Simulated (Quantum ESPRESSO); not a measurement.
# Easy axis of CrB2 with Quantum ESPRESSO

Which axis do the moments of CrB2 prefer, and by how much?

Main program and level: Quantum ESPRESSO 7.5; PBE; plane waves with PseudoDojo 0.4.1 SR PBE standard potentials, then spin–orbit coupling on the fully relativistic files of the same set.

Report form: the programs' logs are mostly left out.

**1. The starting structure**

It takes space group P6/mmm (No. 191, hexagonal). Conventional cell: a = 2.970 Å, b = 2.970 Å, c = 3.070 Å, α = 90.00°, β = 90.00°, γ = 120.00°. Nearest to Cr lie 12 B at 2.30 Å. Nearest to B lie 3 B at 1.71 Å and 6 Cr at 2.30 Å. Farther neighbours are not listed.

The cell comes from the Crystallography Open Database.

**2. Collinear run on scalar-relativistic files**

Contents of pw.in:

```
&CONTROL
  calculation = 'scf'
  prefix = 'pwscf'
  outdir = './tmp'
  pseudo_dir = './pseudo'
  disk_io = 'low'
/
&SYSTEM
  ibrav = 0
  celldm(1) = 8
  nat = 3
  ntyp = 2
  ecutwfc = 70
  nbnd = 18
  occupations = 'smearing'
  smearing = 'fd'
  degauss = 0.00734986
  nspin = 2
  starting_magnetization(1) = 0.1786
  starting_magnetization(2) = 0
/
&ELECTRONS
  conv_thr = 6d-11
  electron_maxstep = 150
  mixing_beta = 0.3
/
ATOMIC_SPECIES
Cr     51.9961 Cr.upf
B      10.8100 B.upf
CELL_PARAMETERS alat
   0.7015608237673    0.0000000000000    0.0000000000000
  -0.3507804118837    0.6075694956730    0.0000000000000
   0.0000000000000    0.0000000000000    0.7251824003251
ATOMIC_POSITIONS crystal
Cr      0.0000000000    0.0000000000    0.0000000000
B       0.3333333333    0.6666666667    0.5000000000
B       0.6666666667    0.3333333333    0.5000000000
K_POINTS automatic
10 10 10 0 0 0
```

Run with:

```
$ OMP_NUM_THREADS=1 mpirun -n 2 pw.x -nk 2 -in pw.in > pw.out
```

Wall time 34 s (2 MPI ranks of Arm Neoverse V2, shared host); peak memory 0.19 GiB.

Spin moment in the atom's sphere by atom:

```
atom  spin moment in the atom's sphere (μB)
 Cr1                                   1.44
  B2                                  -0.02
  B3                                  -0.02
```

This step gave:

| Item | Value |
| --- | --- |
| smearing term TS | 0.06487 eV |
| magnetization | 1.506 μB |
| absolute magnetization | 1.65 μB |
| final state | ferromagnetic |

**3. One pass along [001] on 13×13×13**

Each pass runs in a folder of its own that holds a copy of a collinear save from that input. The collinear spin density is turned to the axis, and its potential is diagonalised once with spin–orbit coupling on fully relativistic PseudoDojo files; the sums over occupied states, with the smearing term, are then compared.

Contents of pass.in:

```
&CONTROL
  calculation = 'nscf'
  prefix = 'pwscf'
  outdir = './tmp'
  pseudo_dir = './pseudo_fr'
  disk_io = 'nowf'
/
&SYSTEM
  ibrav = 0
  celldm(1) = 8
  nat = 3
  ntyp = 2
  ecutwfc = 70
  nbnd = 34
  occupations = 'smearing'
  smearing = 'fd'
  degauss = 0.00734986
  noncolin = .true.
  lspinorb = .true.
  lforcet = .true.
  starting_magnetization(1) = 0.1786
  angle1(1) = 0
  angle2(1) = 0
  starting_magnetization(2) = 0
  angle1(2) = 0
  angle2(2) = 0
/
&ELECTRONS
  conv_thr = 6d-11
  electron_maxstep = 150
  mixing_beta = 0.3
  startingpot = 'file'
  startingwfc = 'random'
  diago_thr_init = 1d-09
  diago_full_acc = .true.
/
ATOMIC_SPECIES
Cr     51.9961 Cr.upf
B      10.8100 B.upf
CELL_PARAMETERS alat
   0.7015608237673    0.0000000000000    0.0000000000000
  -0.3507804118837    0.6075694956730    0.0000000000000
   0.0000000000000    0.0000000000000    0.7251824003251
ATOMIC_POSITIONS crystal
Cr      0.0000000000    0.0000000000    0.0000000000
B       0.3333333333    0.6666666667    0.5000000000
B       0.6666666667    0.3333333333    0.5000000000
K_POINTS automatic
13 13 13 0 0 0
```

Run with:

```
$ OMP_NUM_THREADS=1 mpirun -n 2 pw.x -nk 2 -in pass.in > pass.out
```

Elapsed: 96 s, on 2 MPI ranks; peak memory 0.12 GiB.

**4. One pass along [100] on 13×13×13**

Changes to pass.in since step 3:

```diff
@@ -21,6 +21,6 @@
   starting_magnetization(1) = 0.1786
-  angle1(1) = 0
+  angle1(1) = 90
   angle2(1) = 0
   starting_magnetization(2) = 0
-  angle1(2) = 0
+  angle1(2) = 90
   angle2(2) = 0
```

Run time: 3.7 min. Hardware: 2 MPI ranks; peak memory 0.12 GiB.

**5. The smearing term**

The sum of energies times occupations is what pw.x prints as eband (for fewer than 100 k points). With Fermi–Dirac smearing the quantity to compare holds −TS as well, computed here from the energies and weights in the run's XML file (meV a cell, from the first axis, mesh 13×13×13):

```
 axis  plain sum      −TS  free energy
[001]     0.0000   0.0000       0.0000
[100]     0.1911  -0.1007       0.0904
```

**6. Side by side**

A pass yields neither state nor moment: for the force theorem these columns are the collinear run's. Anisotropy, by row:

```
          way      mesh   axis          state  energy less the first axis' (meV a primitive cell)  largest spin moment (μB)  CPU time (s)
force theorem  13x13x13  [001]  ferromagnetic                                                   0                     1.445         192.7
force theorem  13x13x13  [100]  ferromagnetic                                             0.09042                     1.445         443.4
```

**7. Results**

```
state                                         : ferromagnetic
largest spin moment                           : 1.44 μB
easy axis of those tried, on this mesh        : not resolved
energy along [100] less [001] (force theorem) : 0.0904 meV a primitive cell, 0.62 MJ/m³
```

On 13×13×13, leaving out the smearing term would shift a difference by 0.10 meV, against 0.090 meV for the largest. Differences this small usually change with the mesh, so the easy axis is taken as not resolved. One mesh cannot show that the size is converged, and with itinerant moments even the sign can change with the mesh. Shape anisotropy is not included. The moments were started parallel in the primitive cell; if the crystal orders otherwise, its anisotropy is another. Energies are free energies at an electronic temperature of 1160 K, which lowers moments and differences where the moments are itinerant. The cutoff lies under the 94 Ry that these files are usually run at.

[Logs and program files are shortened in this print: banners, set-up blocks, solver, clock and traceback lines can be left out without a mark of their own.]

[Logs are printed without paths, hosts, clocks, repeated set-up lines and the standing remarks that a program may print on its own settings, such as how far it seeks lower states.]

[Hosts, paths, dates, database ids (printed as entryN), source tags and the programs' standing remarks are cut or masked in the printed files.]

[Where a cell is said to come from a database of computed structures, the database is the Materials Project.]
